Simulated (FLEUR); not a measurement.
# Magnetic state of HoP from several starts, part 3 of 3

Wanted: the moments of HoP and the energy of each order that was tried.

FLEUR MaX-R8.1; PBE with U = 6 eV on Ho f; all-electron FLAPW, Dirac cores, scalar-relativistic bands.

So far, largest spin moment in the muffin-tin sphere (μB): step 2 (order 1, typed as ferro +) 4.01; step 3 (start 2: antiferro q=(0,1/2,1/2) +-) 4.02; step 4 (run 3 (antiferro q=(0,0,1/2) +-)) 4.03.

### 6. Spin–orbit coupling, moments along [001]

Level of this step: PBE with U = 6 eV on Ho f; all-electron FLAPW, Dirac cores, scalar-relativistic bands with spin-orbit coupling (FLEUR).

Spin–orbit coupling ties the spins to the lattice and lets orbital moments form.

A new self-consistent run of the start antiferro q=(0,0,1/2) +-, with the moments along z. Here n_mmp_mat seeds f states of whole m by Hund's three rules.

Input file inp.xml:

```
<?xml version="1.0" encoding="UTF-8" standalone="no"?>
<fleurInput fleurInputVersion="0.39">
   <comment>
      HoP
   </comment>
   <calculationSetup>
      <cutoffs Kmax="3.68" Gmax="11.0" GmaxXC="11.0" numbands="132"/>
      <scfLoop itmax="130" minDistance="0.0001" maxIterBroyd="15" imix="Anderson" alpha="0.05" precondParam="0.0" spinf="2.0" sdNocoIR="T"/>
      <coreElectrons ctail="T" frcor="F" kcrel="0" coretail_lmax="0"/>
      <xcFunctional name="pbe" relativisticCorrections="F"/>
      <magnetism jspins="2"/>
      <soc l_soc="T" theta="0.0" phi="0.0" spav="F"/>
      <expertModes spex="0" secvar="F"/>
      <geometryOptimization l_f="F" forcealpha="1.0" forcemix="BFGS" epsdisp="0.00001" epsforce="0.00001"/>
      <ldaU l_linMix="F" mixParam="0.05" spinf="1.0"/>
   </calculationSetup>
   <cell>
      <bzIntegration valenceElectrons="52.0" mode="hist" fermiSmearingEnergy="0.00110248">
         <kPointListSelection listName="default-1"/>
         <xi:include xmlns:xi="http://www.w3.org/2001/XInclude" href="kpts.xml"> </xi:include>
      </bzIntegration>
      <xi:include xmlns:xi="http://www.w3.org/2001/XInclude" href="sym.xml"> </xi:include>
      <bulkLattice scale="1.0">
         <bravaisMatrix>
            <row-1>    0.0000000000000000     5.3101304101259998     5.3101304101259998</row-1>
            <row-2>    5.3101304101259998     0.0000000000000000     5.3101304101259998</row-2>
            <row-3>   10.6202608202519997    10.6202608202519997     0.0000000000000000</row-3>
         </bravaisMatrix>
      </bulkLattice>
   </cell>
   <atomSpecies>
      <species name="Holmium (H4.000" element="Ho" atomicNumber="67">
         <mtSphere radius="2.8" gridPoints="925" logIncrement="0.014"/>
         <atomicCutoffs lmax="10" lnonsphr="8"/>
         <electronConfig flipSpins="F">
            <coreConfig>(1s1/2) (2s1/2) (2p1/2) (2p3/2) (3s1/2) (3p1/2) (3p3/2) (4s1/2) (3d3/2) (3d5/2) (4p1/2) (4p3/2) (4d3/2) (4d5/2)</coreConfig>
            <valenceConfig>(5s1/2) (5p1/2) (5p3/2) (6s1/2) (4f5/2) (4f7/2)</valenceConfig>
            <stateOccupation state="(4f5/2)" spinUp="3.0" spinDown="1.7142857142857"/>
            <stateOccupation state="(4f7/2)" spinUp="4.0" spinDown="2.2857142857143"/>
         </electronConfig>
         <energyParameters s="6" p="6" d="5" f="4"/>
         <ldaU l="3" U="6.0" J="0.0" l_amf="F"/>
         <lo type="SCLO" l="0" n="5" eDeriv="0"/>
         <lo type="SCLO" l="1" n="5" eDeriv="0"/>
      </species>
      <species name="Holmium (H-4.000" element="Ho" atomicNumber="67">
         <mtSphere radius="2.8" gridPoints="925" logIncrement="0.014"/>
         <atomicCutoffs lmax="10" lnonsphr="8"/>
         <electronConfig flipSpins="F">
            <coreConfig>(1s1/2) (2s1/2) (2p1/2) (2p3/2) (3s1/2) (3p1/2) (3p3/2) (4s1/2) (3d3/2) (3d5/2) (4p1/2) (4p3/2) (4d3/2) (4d5/2)</coreConfig>
            <valenceConfig>(5s1/2) (5p1/2) (5p3/2) (6s1/2) (4f5/2) (4f7/2)</valenceConfig>
            <stateOccupation state="(4f5/2)" spinUp="1.7142857142857" spinDown="3.0"/>
            <stateOccupation state="(4f7/2)" spinUp="2.2857142857143" spinDown="4.0"/>
         </electronConfig>
         <energyParameters s="6" p="6" d="5" f="4"/>
         <ldaU l="3" U="6.0" J="0.0" l_amf="F"/>
         <lo type="SCLO" l="0" n="5" eDeriv="0"/>
         <lo type="SCLO" l="1" n="5" eDeriv="0"/>
      </species>
      <species name="Phosphorous (P)" element="P" atomicNumber="15">
         <mtSphere radius="2.04" gridPoints="675" logIncrement="0.017"/>
         <atomicCutoffs lmax="8" lnonsphr="6"/>
         <electronConfig flipSpins="F">
            <coreConfig>(1s1/2) (2s1/2) (2p1/2) (2p3/2)</coreConfig>
            <valenceConfig>(3s1/2) (3p1/2) (3p3/2)</valenceConfig>
            <stateOccupation state="(3p1/2)" spinUp="0.500000" spinDown="0.500000"/>
            <stateOccupation state="(3p3/2)" spinUp="1.000000" spinDown="1.000000"/>
         </electronConfig>
         <energyParameters s="3" p="3" d="3" f="4"/>
      </species>
   </atomSpecies>
   <atomGroups>
      <atomGroup species="Holmium (H4.000">
         <relPos label="                   1">.0000000000 .0000000000 .0000000000</relPos>
         <force calculate="T" relaxXYZ="TTT"/>
      </atomGroup>
      <atomGroup species="Holmium (H-4.000">
         <relPos label="                   2">.0000000000 .0000000000 1.000/2.000</relPos>
         <force calculate="T" relaxXYZ="TTT"/>
      </atomGroup>
      <atomGroup species="Phosphorous (P)">
         <relPos label="                   3">1.000/2.000 1.000/2.000 1.000/4.000</relPos>
         <relPos label="                   4">1.000/2.000 1.000/2.000 -1.000/4.000</relPos>
         <force calculate="T" relaxXYZ="TTT"/>
      </atomGroup>
   </atomGroups>
   <output dos="F" band="F" slice="F">
      <bandDOS minEnergy="-.5*Htr" maxEnergy="0.5*Htr" sigma="0.015" storeEVData="T"/>
      <plotting iplot="0" polar="F">
         <plot TwoD="T" vec1="  1.0  0.0  0.0" vec2="  0.0  1.0  0.0" vec3="  0.0  0.0  1.0" zero="  0.0  0.0  0.0" file="plot"/>
      </plotting>
      <moessbauerParams electricFieldGradient="F" isomerShift="F" coreHyperfine="F" valenceHyperfine="F"/>
   </output>
</fleurInput>
```

Input file crystal.txt:

```
HoP
&input film=F cartesian=F /
0.00000000000  2.81000000000  2.81000000000
2.81000000000  0.00000000000  2.81000000000
5.62000000000  5.62000000000  0.00000000000
1.8897261246
1.0 1.0 1.0

4
67 0.00000000000  0.00000000000  0.00000000000 : 4.000
67 0.00000000000  0.00000000000  0.50000000000 : -4.000
15 0.50000000000  0.50000000000  0.25000000000
15 0.50000000000  0.50000000000  0.75000000000

&soc 0.0000000 0.0000000 /
&kpt div1=8 div2=8 div3=4 gamma=T /
```

On the command line:

```bash
> OMP_NUM_THREADS=1 inpgen -f crystal.txt > inpgen.log  # inp.xml is then edited as shown
> OMP_NUM_THREADS=1 mpirun -n 4 fleur_MPI > fleur.log
```

Output:

```text
[banner, memory and clock lines left out]
Welcome to FLEUR        (www.flapw.de)
      MaX-Release 8.1          (www.max-centre.eu)

 ========== k-point set info ==========
 Selected k-point list: default-1
 k-point list type: mesh
 8 x 8 x 4
 Number of k points: 132

 [... set-up left out ...]
 Iteration:     1   Distance:      43.61545937 me/bohr^3
 Iteration:     2   Distance:      30.22569958 me/bohr^3
 Iteration:     3   Distance:      28.28555451 me/bohr^3
 Iteration:     4   Distance:      24.54320775 me/bohr^3
 Iteration:     5   Distance:      23.02285232 me/bohr^3
 Iteration:     6   Distance:      19.20933951 me/bohr^3
 Iteration:     7   Distance:       5.41444465 me/bohr^3
 Iteration:     8   Distance:       3.72972694 me/bohr^3
[... lines left out ...]
[... 28 iterations left out ...]
[... lines left out ...]
 Iteration:    43   Distance:       0.04350638 me/bohr^3
 Iteration:    44   Distance:       0.04202945 me/bohr^3
 Iteration:    45   Distance:       0.04219933 me/bohr^3
 Iteration:    46   Distance:       0.03063842 me/bohr^3
 Iteration:    47   Distance:       0.02956248 me/bohr^3
 Iteration:    48   Distance:       0.02582183 me/bohr^3

--- out.xml (last complete iteration) ---
<iteration numberForCurrentRun="   47" overallNumber="   47">
         [... left out ...]
         <bandgap value="0.1116282272" units="eV"/>
         <sumValenceSingleParticleEnergies value="-9.6272043098" units="Htr"/>
         <FermiEnergy value="0.2852790327" units="Htr"/>
         [... left out ...]
         <magneticMomentsInMTSpheres units="muBohr">
            <globalMagMoment atomType="1" vec="0.00000   0.00000   4.00749"/>
            <globalMagMoment atomType="2" vec="0.00000   0.00000  -4.00749"/>
            <globalMagMoment atomType="3" vec="0.00000   0.00000   0.00000"/>
         </magneticMomentsInMTSpheres>
         <orbitalMomentsInMTSpheres units="muBohr">
            <globalMagMoment atomType="1" vec="-0.00013  -0.00013   5.92032"/>
            <globalMagMoment atomType="2" vec="0.00013   0.00013  -5.92031"/>
            <globalMagMoment atomType="3" vec="0.00000   0.00000   0.00000"/>
         </orbitalMomentsInMTSpheres>
         [... left out ...]
         <totalEnergy value="   -25941.5419170099" units="Htr">
            <sumOfEigenvalues value="   -15883.1672206532">
               <coreElectrons value="-15873.5400163434"/>
               <valenceElectrons value="-9.6272043098"/>
            </sumOfEigenvalues>
         [... left out ...]
            <freeEnergy value="-25941.5419534469"/>
            <extrapolationTo0K value="-25941.5419352284"/>
         </totalEnergy>
         [... left out ...]
         <ldaUDensityMatrixConvergence>
            <distance spin="1" distance="0.003052"/>
            <distance spin="2" distance="0.003055"/>
         </ldaUDensityMatrixConvergence>
         <densityConvergence units="me/bohr^3">
            <chargeDensity spin="1" distance="0.0195373425"/>
            <chargeDensity spin="2" distance="0.0194780655"/>
            <overallChargeDensity distance="0.0295624781"/>
            <spinDensity distance="0.0254610578"/>
         </densityConvergence>
      </iteration>
```

Wall time 21 min (4 MPI ranks of Intel Xeon Platinum 8375C at 2.90GHz (Ice Lake), shared host); peak memory 1.2 GiB.

The run was cut off at its time limit.

After 48 cycles the density distance stands at 0.026 me/bohr³, above the threshold of 0.0001.

### 7. Results

| Quantity | Value |
| --- | --- |
| lowest state found | antiferromagnetic (typed antiferro q=(0,0,1/2) +-) |
| largest site spin moment | 4.03 μB |
| next finished state | ferromagnetic, 0.603 meV a seeded atom higher |

**Reading.** The lowest state found is antiferromagnetic, reached from the start antiferro q=(0,0,1/2) +-, with moments up to 4.03 μB. The two lowest states lie so close that the mesh, the functional or spin–orbit coupling could swap them. The self-consistent run with spin–orbit coupling gave no result. Only 3 starts were tried; other patterns of signs, canted and longer-period orders were not. Open f shells have many stationary orbital fillings, so the state need not be the lowest, and spin-only moments miss the orbital part.

[Logs and program files are shortened in this print: banners, set-up blocks, solver, clock and traceback lines can be left out without a mark of their own.]

[Logs are printed without paths, hosts, clocks, repeated set-up lines and the standing remarks that a program may print on its own settings, such as how far it seeks lower states.]

[Hosts, paths, dates, database ids (printed as entryN), source tags and the programs' standing remarks are cut or masked in the printed files.]

[Where a cell is said to come from a database of computed structures, the database is the Materials Project.]
